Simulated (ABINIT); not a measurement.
# BAs (F-43m): G0W0 in ABINIT against the k mesh, part 2 of 2

How does the gap of BAs (F-43m) converge in the k mesh?

ABINIT 10.8.3; PBE and many-body steps on it, plane waves. Known limits of the many-body steps: not at the basis limit; exchange with frozen shells missing; no spin-orbit coupling.

So far. Step 5 (Empty states on the mesh, 10×10×10 mesh, 78 bands): On this mesh the gap is 1.196 eV. Step 6 (Screening, 4×4×4 mesh, 70 bands, screening to 195.9 eV): Local fields lower ε∞ by 9 %. On a Γ-centred mesh this coarse the value itself is usually too large, while a short band sum pulls it down.

### 8. Screening, 6×6×6 mesh, 70 bands, screening to 195.9 eV

This step: RPA screening on PBE, plane waves, norm-conserving pseudopotentials.

run.abi

```
acell 3*1.0 Angstrom
rprim 
  -0.000000000000 2.388500000000 2.388500000000
  2.388500000000 -0.000000000000 2.388500000000
  2.388500000000 2.388500000000 -0.000000000000
ntypat 2
znucl 5 33
natom 2
typat 1 2
xred 
  0.000000000000 0.000000000000 0.000000000000
  0.250000000000 0.250000000000 0.250000000000
pp_dirpath "pseudos"
pseudos "B.upf, As.upf"
ecut 38
ngkpt 6 6 6
nshiftk 1
shiftk 0 0 0
kptopt 1
chksymbreak 0
istwfk *1
occopt 1
irdwfk 1
optdriver 3
nband 70
ecuteps 7.2
inclvkb 2
awtr 1
symchi 1
indata_prefix "in"
outdata_prefix "out"
tmpdata_prefix "tmp"
```

Command:

```bash
$ OMP_NUM_THREADS=1 mpirun -n 4 abinit run.abi > log
```

Output:

```text
.Version 10.8.3 of ABINIT. v10.8.2 released Aug 2026.

 Symmetries : space group F-4 3 m (#216); Bravais cF (face-center cubic)
[... echo of the input left out ...]
== DATASET  1 ==================================================================
-   mpi_nproc: 4, omp_nthreads: 1 (-1 if OMP is not activated)

--- !DatasetInfo
iteration_state: {dtset: 1, }
dimensions: {natom: 2, nkpt: 16, mband: 70, nsppol: 1, nspinor: 1, nspden: 1, mpw: 2085, }
cutoff_energies: {ecut:  38.0, pawecutdg:  -1.0, }
electrons: {nelect:   1.80000000E+01, charge:   0.00000000E+00, occopt:   1.00000000E+00, tsmear:   1.00000000E-02, }

 SCREENING: Calculation of the susceptibility and dielectric matrices

 Based on a program developped by R.W. Godby, V. Olevano, G. Onida, and L. Reining.
 Incorporated in ABINIT by V. Olevano, G.-M. Rignanese, and M. Torrent.
.Using double precision arithmetic ; gwpc =  8

[... cell and pseudopotentials left out ...]
--------------------------------------------------------------------------------

 ==== K-mesh for the wavefunctions ====
 Number of points in the irreducible wedge :    16
[... list of points left out ...]
 Together with 24 symmetry operations and time-reversal symmetry
 yields   216 points in the full Brillouin Zone.

 ==== Q-mesh for the screening function ====
 Number of points in the irreducible wedge :    16
[... list of points left out ...]
 Together with 24 symmetry operations and time-reversal symmetry
 yields   216 points in the full Brillouin Zone.

 setmesh: FFT mesh size selected  =    25x   25x   25
          total number of points  =        15625

 vcoul_init : cutoff-mode = AUXILIARY_FUNCTION
 q-points for optical limit:   1
     1)      0.000010    0.000020    0.000030

- screening: taking advantage of time-reversal symmetry
- Maximum band index for partially occupied states nbvw = 9
- Remaining bands to be divided among processors   nbcw = 61
- Number of bands treated by each node ~15

 Number of electrons calculated from density =   18.0000; Expected =   18.0000
 average of density, n =  0.097875
 r_s =    1.3461
 omega_plasma =   30.1780 [eV]

 calculating chi0 at frequencies [eV] :
  1    0.000000E+00    0.000000E+00
  2    0.000000E+00    3.017802E+01

--------------------------------------------------------------------------------
  q-point number  1        q = ( 0.000000, 0.000000, 0.000000) [r.l.u.]
--------------------------------------------------------------------------------
[... chi0 elements left out ...]
 For q-point:  0.000010 0.000020 0.000030
  dielectric constant =  10.4619
  dielectric constant without local fields =  11.4668

  Average fulfillment of the sum rule on Im[epsilon] for q-point    1 :     59.75  [%]
[... wings left out ...]
  q-point number  2        q = ( 0.166667, 0.000000, 0.000000) [r.l.u.]
--------------------------------------------------------------------------------
[... chi0 elements left out ...]
  Average fulfillment of the sum rule on Im[epsilon] for q-point    2 :     77.44  [%]

 [... 14 further q-points ...]
```

The job ended after 52 s (4 MPI ranks of Arm Neoverse V1, shared host; peak memory 0.74 GiB).

Numbers from this step:

```yaml
eps_infinity_with_local_fields_on_this_mesh_along_the_program_s_q_direction: 10.46
the_same_without_local_fields: 11.47
plasma_frequency: 30.18 eV
plane_waves_in_the_screening_matrix: 169
```

### 9. 6×6×6

The self-energy is evaluated for the states that the input lists, and the levels follow from it, in one-shot runs by the linearised quasiparticle equation.

This step: G0W0 on PBE, plane waves, norm-conserving pseudopotentials.

Changes to run.abi since step 8:

```diff
@@ -23,8 +23,17 @@
 irdwfk 1
-optdriver 3
+optdriver 4
 nband 70
+gwcalctyp 0
+ecutsigx 38
+symsigma 1
+nkptgw 2
+kptgw 
+  0.0000000000 0.0000000000 0.0000000000
+  0.3333333333 0.3333333333 0.0000000000
+bdgw 
+  7 12
+  8 11
 ecuteps 7.2
-inclvkb 2
-awtr 1
-symchi 1
+irdscr 1
+ppmodel 1
 indata_prefix "in"
```

Output:

```text
.Version 10.8.3 of ABINIT. v10.8.2 released Aug 2026.

 Symmetries : space group F-4 3 m (#216); Bravais cF (face-center cubic)
[... echo of the input left out ...]
== DATASET  1 ==================================================================
-   mpi_nproc: 4, omp_nthreads: 1 (-1 if OMP is not activated)

--- !DatasetInfo
iteration_state: {dtset: 1, }
dimensions: {natom: 2, nkpt: 16, mband: 70, nsppol: 1, nspinor: 1, nspden: 1, mpw: 2085, }
cutoff_energies: {ecut:  38.0, pawecutdg:  -1.0, }
electrons: {nelect:   1.80000000E+01, charge:   0.00000000E+00, occopt:   1.00000000E+00, tsmear:   1.00000000E-02, }

 SIGMA: Calculation of the GW corrections

 Based on a program developped by R.W. Godby, V. Olevano, G. Onida, and L. Reining.
 Incorporated in ABINIT by V. Olevano, G.-M. Rignanese, and M. Torrent.
.Using double precision arithmetic ; gwpc =  8

[... cell and pseudopotentials left out ...]
--------------------------------------------------------------------------------

 ==== K-mesh for the wavefunctions ====
 Number of points in the irreducible wedge :    16
[... list of points left out ...]
 Together with 24 symmetry operations and time-reversal symmetry
 yields   216 points in the full Brillouin Zone.

 ==== Q-mesh for screening function ====
 Number of points in the irreducible wedge :    16
[... list of points left out ...]
 Together with 24 symmetry operations and time-reversal symmetry
 yields   216 points in the full Brillouin Zone.

 vcoul_init : cutoff-mode = AUXILIARY_FUNCTION
 q-points for optical limit:   1
     1)      0.000010    0.000020    0.000030
 setmesh: FFT mesh size selected  =    36x   36x   36
          total number of points  =        46656

 Number of electrons calculated from density =   18.0000; Expected =   18.0000
[...]
number of omega for Sigma on real axis              0
 max omega for Sigma on real axis  [eV]           0.00
 zcut for avoiding poles [eV]                     0.10

 EPSILON^-1 parameters (SCR file):
 dimension of the eps^-1 matrix on file            169
 dimension of the eps^-1 matrix used               169
 number of plane-waves for wavefunctions          2085
 number of bands                                    70
 number of q-points in IBZ                          16
 number of frequencies                               2
 number of real frequencies                          1
 number of imag frequencies                          1

 matrix elements of self-energy operator (all in [eV])

 Perturbative Calculation

--- !SelfEnergy_ee
iteration_state: {dtset: 1, }
kpoint     : [   0.000,    0.000,    0.000, ]
spin       : 1
KS_gap     :    3.292
QP_gap     :    4.084
Delta_QP_KS:    0.792
data: !SigmaeeData |
     Band     E0 <VxcDFT>   SigX SigC(E0)      Z dSigC/dE  Sig(E)    E-E0       E
        7   6.564 -13.701 -15.543   0.974   0.805  -0.242 -14.399  -0.698   5.866
        8   6.564 -13.701 -15.543   0.974   0.805  -0.242 -14.399  -0.698   5.866
        9   6.564 -13.701 -15.543   0.974   0.805  -0.242 -14.399  -0.698   5.866
[...]
--- !SelfEnergy_ee
iteration_state: {dtset: 1, }
kpoint     : [   0.333,    0.333,    0.000, ]
spin       : 1
KS_gap     :    4.745
QP_gap     :    5.851
Delta_QP_KS:    1.107
data: !SigmaeeData |
     Band     E0 <VxcDFT>   SigX SigC(E0)      Z dSigC/dE  Sig(E)    E-E0       E
[...]
10   7.859 -11.353  -7.290  -3.883   0.815  -0.227 -11.206   0.147   8.005
       11   9.721 -10.888  -6.139  -4.500   0.814  -0.228 -10.685   0.203   9.924

== END DATASET(S) ==============================================================
================================================================================

 -outvars: echo values of variables after computation  --------
           etotal      0.0000000000E+00
            nband          70
             nkpt          16
          spgroup         216
 [... the other variables as echoed above ...]

 Calculation completed.
```

The job ended after 10 s (4 MPI ranks; peak memory 0.73 GiB; 41 s of CPU time).

This step gave:

```yaml
g0w0_gap_on_the_points_computed: 2.139 eV
starting_gap_on_the_mesh: 1.294 eV
k_of_the_valence_top: 0, 0, 0
k_of_the_conduction_bottom: 0.3333, 0.3333, 0
z_at_the_valence_top: 0.805
z_at_the_conduction_bottom: 0.815
least_direct_g0w0_gap_on_the_computed_points: 4.085 eV
```

The gap on the mesh goes from 1.29 eV to 2.14 eV, a correction of +0.84 eV.

### 10. Screening, 8×8×8 mesh, 70 bands, screening to 195.9 eV

This step: RPA screening on PBE, plane waves, norm-conserving pseudopotentials.

Changes to run.abi since step 9:

```diff
@@ -15,3 +15,3 @@
 ecut 38
-ngkpt 6 6 6
+ngkpt 8 8 8
 nshiftk 1
@@ -23,17 +23,8 @@
 irdwfk 1
-optdriver 4
+optdriver 3
 nband 70
-gwcalctyp 0
-ecutsigx 38
-symsigma 1
-nkptgw 2
-kptgw 
-  0.0000000000 0.0000000000 0.0000000000
-  0.3333333333 0.3333333333 0.0000000000
-bdgw 
-  7 12
-  8 11
 ecuteps 7.2
-irdscr 1
-ppmodel 1
+inclvkb 2
+awtr 1
+symchi 1
 indata_prefix "in"
```

Output:

```text
.Version 10.8.3 of ABINIT. v10.8.2 released Aug 2026.

 Symmetries : space group F-4 3 m (#216); Bravais cF (face-center cubic)
[... echo of the input left out ...]
== DATASET  1 ==================================================================
-   mpi_nproc: 4, omp_nthreads: 1 (-1 if OMP is not activated)

--- !DatasetInfo
iteration_state: {dtset: 1, }
dimensions: {natom: 2, nkpt: 29, mband: 70, nsppol: 1, nspinor: 1, nspden: 1, mpw: 2085, }
cutoff_energies: {ecut:  38.0, pawecutdg:  -1.0, }
[...]
--------------------------------------------------------------------------------
[... chi0 elements left out ...]
 For q-point:  0.000010 0.000020 0.000030
  dielectric constant =   9.4828
  dielectric constant without local fields =  10.4275

  Average fulfillment of the sum rule on Im[epsilon] for q-point    1 :     59.70  [%]
[... wings left out ...]
  q-point number  2        q = ( 0.125000, 0.000000, 0.000000) [r.l.u.]
--------------------------------------------------------------------------------
[... chi0 elements left out ...]
  Average fulfillment of the sum rule on Im[epsilon] for q-point    2 :     78.92  [%]

 [... 27 further q-points ...]
```

It took 4.2 min on 4 MPI ranks; peak memory 1.2 GiB; 17 min of CPU time.

Numbers from this step:

| Item | Value |
| --- | --- |
| ε∞ with local fields, on this mesh, along the program's q direction | 9.483 |
| the same without local fields | 10.43 |
| plasma frequency | 30.18 eV |
| plane waves in the screening matrix | 169 |

### 11. 8×8×8

This step: G0W0 on PBE, plane waves, norm-conserving pseudopotentials.

Changes to run.abi since step 10:

```diff
@@ -23,8 +23,17 @@
 irdwfk 1
-optdriver 3
+optdriver 4
 nband 70
+gwcalctyp 0
+ecutsigx 38
+symsigma 1
+nkptgw 2
+kptgw 
+  0.0000000000 0.0000000000 0.0000000000
+  0.3750000000 0.3750000000 0.0000000000
+bdgw 
+  7 12
+  8 11
 ecuteps 7.2
-inclvkb 2
-awtr 1
-symchi 1
+irdscr 1
+ppmodel 1
 indata_prefix "in"
```

Output:

```text
.Version 10.8.3 of ABINIT. v10.8.2 released Aug 2026.

 Symmetries : space group F-4 3 m (#216); Bravais cF (face-center cubic)
[... echo of the input left out ...]
== DATASET  1 ==================================================================
-   mpi_nproc: 4, omp_nthreads: 1 (-1 if OMP is not activated)

--- !DatasetInfo
iteration_state: {dtset: 1, }
dimensions: {natom: 2, nkpt: 29, mband: 70, nsppol: 1, nspinor: 1, nspden: 1, mpw: 2085, }
cutoff_energies: {ecut:  38.0, pawecutdg:  -1.0, }
[...]
Band     E0 <VxcDFT>   SigX SigC(E0)      Z dSigC/dE  Sig(E)    E-E0       E
[...]
10   7.774 -11.252  -7.224  -3.853   0.816  -0.225 -11.109   0.143   7.916
       11   9.141 -10.852  -6.298  -4.325   0.816  -0.225 -10.665   0.188   9.328

== END DATASET(S) ==============================================================
================================================================================

 -outvars: echo values of variables after computation  --------
           etotal      0.0000000000E+00
            nband          70
             nkpt          29
          spgroup         216
 [... the other variables as echoed above ...]

 Calculation completed.
```

Wall time 19 s (4 MPI ranks); peak memory 1.1 GiB.

Numbers from this step:

- G0W0 gap on the points computed: 2.056 eV
- starting gap on the mesh: 1.209 eV
- k of the valence top: 0, 0, 0
- k of the conduction bottom: 0.375, 0.375, 0
- least direct G0W0 gap on the computed points: 4.087 eV

Against the run before, the gap moves by −0.083 eV.

### 12. Screening, 10×10×10 mesh, 70 bands, screening to 195.9 eV

This step: RPA screening on PBE, plane waves, norm-conserving pseudopotentials.

Changes to run.abi since step 11:

```diff
@@ -15,3 +15,3 @@
 ecut 38
-ngkpt 8 8 8
+ngkpt 10 10 10
 nshiftk 1
@@ -23,17 +23,8 @@
 irdwfk 1
-optdriver 4
+optdriver 3
 nband 70
-gwcalctyp 0
-ecutsigx 38
-symsigma 1
-nkptgw 2
-kptgw 
-  0.0000000000 0.0000000000 0.0000000000
-  0.3750000000 0.3750000000 0.0000000000
-bdgw 
-  7 12
-  8 11
 ecuteps 7.2
-irdscr 1
-ppmodel 1
+inclvkb 2
+awtr 1
+symchi 1
 indata_prefix "in"
```

Output:

```text
.Version 10.8.3 of ABINIT. v10.8.2 released Aug 2026.

 Symmetries : space group F-4 3 m (#216); Bravais cF (face-center cubic)
[... echo of the input left out ...]
== DATASET  1 ==================================================================
-   mpi_nproc: 4, omp_nthreads: 1 (-1 if OMP is not activated)

--- !DatasetInfo
iteration_state: {dtset: 1, }
dimensions: {natom: 2, nkpt: 47, mband: 70, nsppol: 1, nspinor: 1, nspden: 1, mpw: 2085, }
cutoff_energies: {ecut:  38.0, pawecutdg:  -1.0, }
[...]
--------------------------------------------------------------------------------
[... chi0 elements left out ...]
 For q-point:  0.000010 0.000020 0.000030
  dielectric constant =   9.2000
  dielectric constant without local fields =  10.1311

  Average fulfillment of the sum rule on Im[epsilon] for q-point    1 :     59.76  [%]
[... wings left out ...]
  q-point number  2        q = ( 0.100000, 0.000000, 0.000000) [r.l.u.]
--------------------------------------------------------------------------------
[... chi0 elements left out ...]
  Average fulfillment of the sum rule on Im[epsilon] for q-point    2 :     79.81  [%]

 [... 45 further q-points ...]
```

Elapsed: 15 min, on 4 MPI ranks; peak memory 1.9 GiB.

Numbers from this step:

```
ε∞ with local fields, on this mesh, along the program's q direction : 9.2
the same without local fields                                       : 10.13
plasma frequency                                                    : 30.18 eV
plane waves in the screening matrix                                 : 169
```

### 13. 10×10×10

This step: G0W0 on PBE, plane waves, norm-conserving pseudopotentials.

Changes to run.abi since step 12:

```diff
@@ -23,8 +23,17 @@
 irdwfk 1
-optdriver 3
+optdriver 4
 nband 70
+gwcalctyp 0
+ecutsigx 38
+symsigma 1
+nkptgw 2
+kptgw 
+  0.0000000000 0.0000000000 0.0000000000
+  0.4000000000 0.4000000000 0.0000000000
+bdgw 
+  7 12
+  8 11
 ecuteps 7.2
-inclvkb 2
-awtr 1
-symchi 1
+irdscr 1
+ppmodel 1
 indata_prefix "in"
```

Output:

```text
.Version 10.8.3 of ABINIT. v10.8.2 released Aug 2026.

 Symmetries : space group F-4 3 m (#216); Bravais cF (face-center cubic)
[... echo of the input left out ...]
== DATASET  1 ==================================================================
-   mpi_nproc: 4, omp_nthreads: 1 (-1 if OMP is not activated)

--- !DatasetInfo
iteration_state: {dtset: 1, }
dimensions: {natom: 2, nkpt: 47, mband: 70, nsppol: 1, nspinor: 1, nspden: 1, mpw: 2085, }
cutoff_energies: {ecut:  38.0, pawecutdg:  -1.0, }
[...]
Band     E0 <VxcDFT>   SigX SigC(E0)      Z dSigC/dE  Sig(E)    E-E0       E
[...]
10   7.760 -11.194  -7.163  -3.857   0.816  -0.225 -11.052   0.142   7.902
       11   8.842 -10.858  -6.402  -4.236   0.817  -0.224 -10.679   0.179   9.021

== END DATASET(S) ==============================================================
================================================================================

 -outvars: echo values of variables after computation  --------
           etotal      0.0000000000E+00
            nband          70
             nkpt          47
          spgroup         216
 [... the other variables as echoed above ...]

 Calculation completed.
```

The job ended after 32 s (4 MPI ranks; peak memory 1.7 GiB; 2.1 min of CPU time).

Numbers from this step:

```
G0W0 gap on the points computed              : 2.042 eV
starting gap on the mesh                     : 1.196 eV
k of the valence top                         : 0, 0, 0
k of the conduction bottom                   : 0.4, 0.4, 0
least direct G0W0 gap on the computed points : 4.085 eV
```

Against the run before, the gap moves by −0.014 eV.

### 14. The runs together

Times are wall times on 4 MPI ranks of Arm Neoverse V1, shared host, good to a factor of about two. A run's time includes the screening step that it read.

| run | mesh | bands | screening cutoff (eV) | DFT gap (eV) | gap on the mesh (eV) | direct (eV) | ε∞ used | time |
| --- | --- | --- | --- | --- | --- | --- | --- | --- |
| 4×4×4 | 4×4×4 | 70 | 195.9 | 1.454 | 2.257 | 4.069 | 13.93 | 15 s |
| 6×6×6 | 6×6×6 | 70 | 195.9 | 1.294 | 2.139 | 4.085 | 10.46 | 63 s |
| 8×8×8 | 8×8×8 | 70 | 195.9 | 1.209 | 2.056 | 4.087 | 9.48 | 4.5 min |
| 10×10×10 | 10×10×10 | 70 | 195.9 | 1.196 | 2.042 | 4.085 | 9.20 | 15 min |

### 15. Summary of results

```json
{
  "4×4×4": "2.257 eV",
  "6×6×6": "2.139 eV",
  "8×8×8": "2.056 eV",
  "10×10×10": "2.042 eV",
  "known limits": "not at the basis limit; exchange with frozen shells missing; no spin-orbit coupling; coarse k mesh"
}
```

What this shows: The setting moved: k mesh. From 4×4×4 to 10×10×10 the gap moves by −0.22 eV, for 61 times the time. The last step still moves it by −0.014 eV. Bands and screening cutoff are coupled, so a series along one setting does not show full convergence. Bands and cutoff are finite, so the gap is not at the basis limit. The miss can reach some tenths of an eV and take either sign; the mesh is an error of its own. In the G0W0 runs levels were corrected at 2 k points alone, so a gap called «on the mesh» is the least over those, and an edge elsewhere would be missed. The 4×4×4 mesh is coarse for this cell, which bears on the long-range parts of exchange and screening. The norm-conserving file of at least one element keeps a d shell over frozen s and p shells of the same row. Exchange with those shells is missing from the self-energy, an error of 0.3 to 0.9 eV in cases checked, whose sign depends on which edge lies on those atoms. The many-body steps are scalar-relativistic: spin-orbit coupling is not in them.

[Paths, hosts, dates, memory and timing lines, banners, echoed tables and standing remarks are left out of the program output.]

[Logs are printed without paths, hosts, clocks, repeated set-up lines and the standing remarks that a program may print on its own settings, such as how far it seeks lower states.]

[Runs of the session that timed out or met a known fault of the program may be left out.]

[Hosts, paths, dates, database ids (printed as entryN), source tags and the programs' standing remarks are cut or masked in the printed files.]

[G0W0 gaps are taken among the corrected bands and points alone; a level outside them can change the order at an edge.]

[Where the unnamed code stands beside ABINIT at settings called matched, ABINIT's density can come from a denser mesh and the files from another edition; pairs whose starting gaps differed by over 0.03 eV were left out, so agreement reads better than it is.]
